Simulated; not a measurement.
The crystal is CBrF3 (P2_1/c).

```yaml
crystal:
  lattice:
    - [7.96160, 0.00000, 0.00000]
    - [0.00000, 5.85330, 0.00000]
    - [-3.01486, 0.00000, 7.56756]
  atoms:
    - { symbol: C, position: [0.80192, 0.10878, 0.68755] }
    - { symbol: C, position: [0.19808, 0.60878, 0.81245] }
    - { symbol: C, position: [0.19808, 0.89122, 0.31245] }
    - { symbol: C, position: [0.80192, 0.39122, 0.18755] }
    - { symbol: Br, position: [0.64767, 0.88682, 0.74166] }
    - { symbol: Br, position: [0.35233, 0.38682, 0.75834] }
    - { symbol: Br, position: [0.35233, 0.11318, 0.25834] }
    - { symbol: Br, position: [0.64767, 0.61318, 0.24166] }
    - { symbol: F, position: [0.96201, 0.12173, 0.82179] }
    - { symbol: F, position: [0.03799, 0.62173, 0.67821] }
    - { symbol: F, position: [0.03799, 0.87827, 0.17821] }
    - { symbol: F, position: [0.96201, 0.37827, 0.32179] }
    - { symbol: F, position: [0.72420, 0.31561, 0.66134] }
    - { symbol: F, position: [0.27580, 0.81561, 0.83866] }
    - { symbol: F, position: [0.27580, 0.68439, 0.33866] }
    - { symbol: F, position: [0.72420, 0.18439, 0.16134] }
    - { symbol: F, position: [0.82987, 0.04781, 0.54138] }
    - { symbol: F, position: [0.17013, 0.54781, 0.95862] }
    - { symbol: F, position: [0.17013, 0.95219, 0.45862] }
    - { symbol: F, position: [0.82987, 0.45219, 0.04138] }
```

Geometry: measured cell, ions relaxed with PBE. The runs that relaxed it are not among those shown.

Gaps computed with an electronic-structure code without a self-energy: PBE 4.90 eV, PBE+SOC 4.85 eV, HSE06 6.45 eV and DDH-PBE0 9.19 eV.

Estimate the G0W0@PBE gap with 2×2×2 mesh, 1052 empty bands, screening to 120 eV, PAW set soft_1 files.

About 9.01 eV: on its mesh the run moves the gap from 4.92 eV by +4.11 eV, and the mesh misses the edges by 0.02 eV. Among the scalar-relativistic levels given, DDH-PBE0 is nearest (+0.18 eV). Spin-orbit coupling is not in that value; its −0.05 eV at the PBE level would bring it to about 8.96 eV. Bands and cutoff are finite, so the gap is not at the basis limit. The miss can reach some tenths of an eV and take either sign; the mesh is an error of its own. The 2×2×2 mesh is coarse for this cell (its supercell is 12 Å along the shortest edge). The RPA ε∞ on it, from the PBE start, is 1.94, 2.13 and 2.16; such meshes misread the long-range screening, most where the gap is narrow. The many-body steps are scalar-relativistic: spin-orbit coupling is not in them.

Wall times in the study that this comes from, which may hold more runs than are used here (CBrF3, 20 atoms, cutoff 420 eV), all on 1 × NVIDIA H100 80GB HBM3 (shared by up to 6 runs) with 2 threads of AMD EPYC 7R13 (Zen 3), shared host:

| run | level | k-mesh | empty bands | screening cutoff | frequencies | wall time |
| --- | --- | --- | --- | --- | --- | --- |
| SCF and bands | PBE | 4×4×4 | – | – | – | 18 s |
| G0W0 | PBE | 2×2×2 | 1052 | 120 eV | contour deformation | 82 s |
| SCF and bands | HSE06 | 2×4×2 | – | – | – | 84 s |
| SCF and bands | PBE, spin-orbit | 4×4×4 | – | – | – | 20 s |
| SCF and bands | dielectric-dependent PBE0 | 2×4×2 | – | – | – | 1.7 min |

[Paths, hosts, dates, memory and timing lines, banners, echoed tables and standing remarks are left out of the program output.]

[Logs are printed without paths, hosts, clocks, repeated set-up lines and the standing remarks that a program may print on its own settings, such as how far it seeks lower states.]

[Runs of the session that timed out or met a known fault of the program may be left out.]

[Cells called generated may have been cut or substituted from an entry of the Crystallography Open Database or the Materials Project.]

[Hosts, paths, dates, database ids (printed as entryN), source tags and the programs' standing remarks are cut or masked in the printed files.]
